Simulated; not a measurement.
# Collinear magnetic orders of hypothetical GdZn2Si2, part 2 of 2

Wanted: the moments of hypothetical GdZn2Si2 and the energy of each order that was tried.

Plane-wave spin-polarised DFT; first run at LDA with U = 6 eV on Gd f; each input names its own settings.

So far, largest site moment (μB): step 4 (order 1, typed as ferro +) 7.06.

## 5. Start 2: antiferro q=(0,1/2,0) +−

Level of this step: LDA with U = 6 eV on Gd f; plane-wave spin-polarised DFT, collinear, default PAW files, self-consistent single point.

Wavevectors q are in fractions of the reciprocal vectors of the first cell as typed.

Opposed moments come next; the k mesh has the same density, so that energies compare.

The cell is doubled to 10 atoms to hold this order.

Input file input.yaml:

```yaml
crystal:
  lattice:
    - [-1.97489539, 1.97489539, 5.30490409]
    - [3.94979078, -3.94979078, 10.60980818]
    - [1.97489539, 1.97489539, -5.30490409]
  atoms:
    - { symbol: Gd, position: [0.0, 0.0, 0.0], spin: 7.0 }
    - { symbol: Gd, position: [0.0, 0.5, 0.0], spin: -7.0 }
    - { symbol: Zn, position: [0.25, 0.375, 0.5] }
    - { symbol: Zn, position: [0.25, 0.875, 0.5] }
    - { symbol: Zn, position: [0.75, 0.125, 0.5] }
    - { symbol: Zn, position: [0.75, 0.625, 0.5] }
    - { symbol: Si, position: [0.61015905, 0.305079525, 0.0] }
    - { symbol: Si, position: [0.61015905, 0.805079525, 0.0] }
    - { symbol: Si, position: [0.38984095, 0.194920475, 0.0] }
    - { symbol: Si, position: [0.38984095, 0.694920475, 0.0] }
magnetization:
  spin_polarized: true
kpoints:
  mp_grid: { grid: [12, 6, 12] }
hamiltonian:
  xc: lda
  hubbard: { sites: [{ species: Gd, l: f, u_eff: 6.0 }] }
scf:
  occupations: { method: fermi_dirac, width: 0.05 }
  lower_state_search: "off"
checkpoint:
  write: ground.run
  compress: false
  write_wavefunctions: false
  write_every: 100000
```

Launch:

```console
$ dft run input.yaml --threads 2 --pin off --max-ram 5120MiB --backend cpu --events-out ev --progress --plain --runs-dir out
```

Numbers of over 12 decimals in the logs are rounded to 6 here.

The program printed:

```text
[...]
Crystal: 10 atoms, lattice volume = 165.522 Å³
Basis set: ecut = 420 eV, 3229 PW (Γ), FFT grids on a1+a3, a2+2a3, a3
Bands: 69, of which v1, the nominal top of the filled ones, is band 50 counted from 1 (49 counted from 0)
Symmetry: 4 space group operations
[...]
k-points: 242 of 864
[...]
Starting moments: Σ|m| = 14 μB on 2 of 10 sites
Starting magnetic order: antiferromagnet; a translation exchanges its spin sublattices: spin-degenerate at every k-point
[...]
SCF iter   1: F=—  HF=-33679.107018 eV  |F-HF|=—  |Δ(HF+E_count)|=         —  Δρ=1.81e-1 (↑1.81e-1 ↓1.81e-1)  dr2=3.52e1  dr2_m=4.31e1  M=0.000 μB ∫|m|=15.380 μB  β_m=1.00  ethr=3.10e-3  ⟨swp⟩=7.0  Hψ=74004  notcnv=0  defer=180
[...]
SCF iter  17: F=-33677.066090 eV  HF=-33677.066090 eV  |F-HF|=4.82e-9  |Δ(HF+E_count)|=   2.00e-7  Δρ=1.24e-6 (↑1.24e-6 ↓1.24e-6)  dr2=1.61e-8  dr2_m=2.70e-10  M=0.000 μB ∫|m|=14.565 μB  ethr=1.00e-10  ⟨swp⟩=12.8  Hψ=84979  notcnv=0
SCF 1 converged in 17 iterations: F = -33677.066090 eV  dr2 = 1.61e-8
[...]
SCF converged after 17 iterations
Magnetization: 0.0000 μB (50.0000 up, 50.0000 down)
Absolute magnetization: 14.5720 μB (∫|ρ↑−ρ↓|, with the PAW one-centre terms)
[...]
Per-site moments (μB) at R_I (Å): [(7.085659, 1.248890), (-7.085659, 1.248890), (0.000636709, 1.018928), (-0.000636709, 1.018928), (-0.000636709, 1.018928), (0.000636709, 1.018928), (-0.0016701, 0.964232), (0.0016701, 0.964232), (0.0016701, 0.964232), (-0.0016701, 0.964232)]
Free energy (F): -33677.066090 eV
[...]
Internal energy: -33677.040182 eV  (E = F + TS)
E sigma→0 (E₀):  -33677.053136 eV
Entropy (-TS):   -0.025908 eV (-2.591 meV/atom)
Fermi energy:    12.841780 eV
[...]
Occupation matrices written to <dir>
```

Run time: 2.6 min. Hardware: 2 threads of Arm Neoverse V2, shared host; peak memory 3.7 GiB.

Site moment by atom:

```csv
atom,site moment (μB)
Gd1,7.09
Gd2,-7.09
Zn3,0.00
Zn4,0.00
Zn5,0.00
Zn6,0.00
Si7,0.00
Si8,0.00
Si9,0.00
Si10,0.00
```

The run ends antiferromagnetic, with moments up to 7.09 μB, 1.98 meV an atom below the first run in free energy.

## 6. Start 3: antiferro q=(1/2,1/2,1/2) +−

The density is converged from the given moments; the state reached depends on that start.

This order needs a doubled cell of 10 atoms.

This run holds the same structure in another cell (a 5.995 → 11.990 Å, b 11.990 → 10.610 Å, c 5.995 → 3.950 Å, α 141.5 → 90.0°, β 141.5 → 70.8°, γ 55.5 → 27.8°).

input.yaml, the sections that differ from step 5:

```yaml
crystal:
  lattice:
    - [-3.94979078, 3.94979078, 10.60980818]
    - [0.0, 0.0, 10.60980818]
    - [0.0, 3.94979078, 0.0]
  atoms:
    - { symbol: Gd, position: [0.0, 0.0, 0.0], spin: 7.0 }
    - { symbol: Gd, position: [0.5, 0.0, 0.0], spin: -7.0 }
    - { symbol: Zn, position: [0.5, 0.75, 0.5] }
    - { symbol: Zn, position: [0.0, 0.75, 0.5] }
    - { symbol: Zn, position: [0.0, 0.25, 0.5] }
    - { symbol: Zn, position: [0.5, 0.25, 0.5] }
    - { symbol: Si, position: [0.0, 0.61015905, 0.0] }
    - { symbol: Si, position: [0.5, 0.61015905, 0.0] }
    - { symbol: Si, position: [0.0, 0.38984095, 0.0] }
    - { symbol: Si, position: [0.5, 0.38984095, 0.0] }
kpoints:
  mp_grid: { grid: [6, 12, 12] }
# magnetization, hamiltonian, scf, checkpoint: as in step 5
```

The program printed:

```text
[...]
Crystal: 10 atoms, lattice volume = 165.522 Å³
Basis set: ecut = 420 eV, 3267 PW (Γ), FFT grids on a1−a2−a3, a2, a3
Bands: 69, of which v1, the nominal top of the filled ones, is band 50 counted from 1 (49 counted from 0)
Symmetry: 16 space group operations
[...]
k-points: 100 of 864
[...]
Starting moments: Σ|m| = 14 μB on 2 of 10 sites
[...]
Free energy (F): -33677.063442 eV
[...]
Internal energy: -33677.037505 eV  (E = F + TS)
E sigma→0 (E₀):  -33677.050473 eV
Entropy (-TS):   -0.025937 eV (-2.594 meV/atom)
Fermi energy:    12.844558 eV
[...]
Occupation matrices written to <dir>
[key lines of the parts left out:]
SCF converged after 15 iterations
Magnetization: -0.0000 μB (50.0000 up, 50.0000 down)
```

Elapsed: 2.1 min, on 2 threads; peak memory 2 GiB; 4.3 min of CPU time.

Site moment by atom:

```csv
atom,site moment (μB)
Gd1,7.08
Gd2,-7.08
Zn3,0.00
Zn4,0.00
Zn5,0.00
Zn6,0.00
Si7,0.02
Si8,-0.02
Si9,0.02
Si10,-0.02
```

The run ends antiferromagnetic, with moments up to 7.08 μB, 1.72 meV an atom below the first run in free energy.

## 7. Order 4, typed as antiferro q=(0,0,1/2) +−

A self-consistent run from these starting moments shows which magnetic state they lead to.

This order needs a doubled cell of 10 atoms.

This run holds the same structure in another cell (a 11.990 → 5.995 Å, b 10.610 → 5.995 Å, c 3.950 → 11.990 Å, α 90.0 → 141.5°, β 70.8 → 141.5°, γ 27.8 → 55.5°).

input.yaml, the sections that differ from step 6:

```yaml
crystal:
  lattice:
    - [-1.97489539, 1.97489539, 5.30490409]
    - [1.97489539, -1.97489539, 5.30490409]
    - [3.94979078, 3.94979078, -10.60980818]
  atoms:
    - { symbol: Gd, position: [0.0, 0.0, 0.0], spin: 7.0 }
    - { symbol: Gd, position: [0.0, 0.0, 0.5], spin: -7.0 }
    - { symbol: Zn, position: [0.25, 0.75, 0.25] }
    - { symbol: Zn, position: [0.25, 0.75, 0.75] }
    - { symbol: Zn, position: [0.75, 0.25, 0.25] }
    - { symbol: Zn, position: [0.75, 0.25, 0.75] }
    - { symbol: Si, position: [0.61015905, 0.61015905, 0.0] }
    - { symbol: Si, position: [0.61015905, 0.61015905, 0.5] }
    - { symbol: Si, position: [0.38984095, 0.38984095, 0.0] }
    - { symbol: Si, position: [0.38984095, 0.38984095, 0.5] }
kpoints:
  mp_grid: { grid: [12, 12, 6] }
# magnetization, hamiltonian, scf, checkpoint: as in step 6
```

The program printed:

```text
[...]
Crystal: 10 atoms, lattice volume = 165.522 Å³
Basis set: ecut = 420 eV, 3211 PW (Γ), FFT grids on a1+a2+a3, a2, −a1+a2
Bands: 69, of which v1, the nominal top of the filled ones, is band 50 counted from 1 (49 counted from 0)
Symmetry: 8 space group operations
[...]
k-points: 154 of 864
[...]
Starting moments: Σ|m| = 14 μB on 2 of 10 sites
[...]
Free energy (F): -33677.061616 eV
[...]
Internal energy: -33677.035476 eV  (E = F + TS)
E sigma→0 (E₀):  -33677.048546 eV
Entropy (-TS):   -0.026139 eV (-2.614 meV/atom)
Fermi energy:    12.841478 eV
[...]
Occupation matrices written to <dir>
[key lines of the parts left out:]
SCF converged after 16 iterations
Magnetization: 0.0000 μB (50.0000 up, 50.0000 down)
```

Run time: 81 s. Hardware: 2 threads; peak memory 2.5 GiB.

The run ends antiferromagnetic, with moments up to 7.08 μB, 1.53 meV an atom below the first run in free energy.

## 8. Ranking

Lowest of the starts tried; no proof of the ground state. Ranking, by row:

```csv
typed order,final state,order kept,energy over the lowest (meV an atom),energy (meV a magnetic atom),largest moment (μB),net moment (μB a cell),atoms
"antiferro q=(0,1/2,0) +-",antiferromagnetic,yes,0,0,7.086,0,10
"antiferro q=(1/2,1/2,1/2) +-",antiferromagnetic,yes,0.265,1.324,7.081,0,10
"antiferro q=(0,0,1/2) +-",antiferromagnetic,yes,0.447,2.237,7.082,0,10
ferro +,ferromagnetic,yes,1.981,9.903,7.059,7.09,5
```

## 9. Results

* lowest state found: antiferromagnetic (typed antiferro q=(0,1/2,0) +−)
* largest site moment in that state: 7.09 μB
* net moment a cell in that state: 0 μB
* next state: antiferromagnetic, 1.32 meV a magnetic atom higher

In words: Of the runs that finished, the antiferromagnetic state from the start «antiferro q=(0,1/2,0) +−» lies lowest, with moments up to 7.09 μB, 1.3 meV a magnetic atom below the next, another antiferromagnetic state. The two lowest states lie so close that the mesh, the functional or spin–orbit coupling could swap them. The moments on Gd change by no more than 1 % between the orders, so they keep their size. Over both relaxations the volume changed by -8.2 %. The shortest Gd–Gd distance went from 4.22 to 3.95 Å.

**Limits.** Only free energies at a smearing of 0.05 eV are compared; with states at the Fermi level the differences shift at zero width. Only the starts of this study were tried; further patterns, canted and longer-period orders are not in the ranking. The program's own search for lower states was off in the run that this rests on. The 4f shell is half filled, so it carries no orbital moment to first order.

[Logs and program files are shortened in this print: banners, set-up blocks, solver, clock and traceback lines can be left out without a mark of their own.]

[Logs are printed without paths, hosts, clocks, repeated set-up lines and the standing remarks that a program may print on its own settings, such as how far it seeks lower states.]

[Hosts, paths, dates, database ids (printed as entryN), source tags and the programs' standing remarks are cut or masked in the printed files.]

[Where a cell is said to come from a database of computed structures, the database is the Materials Project.]
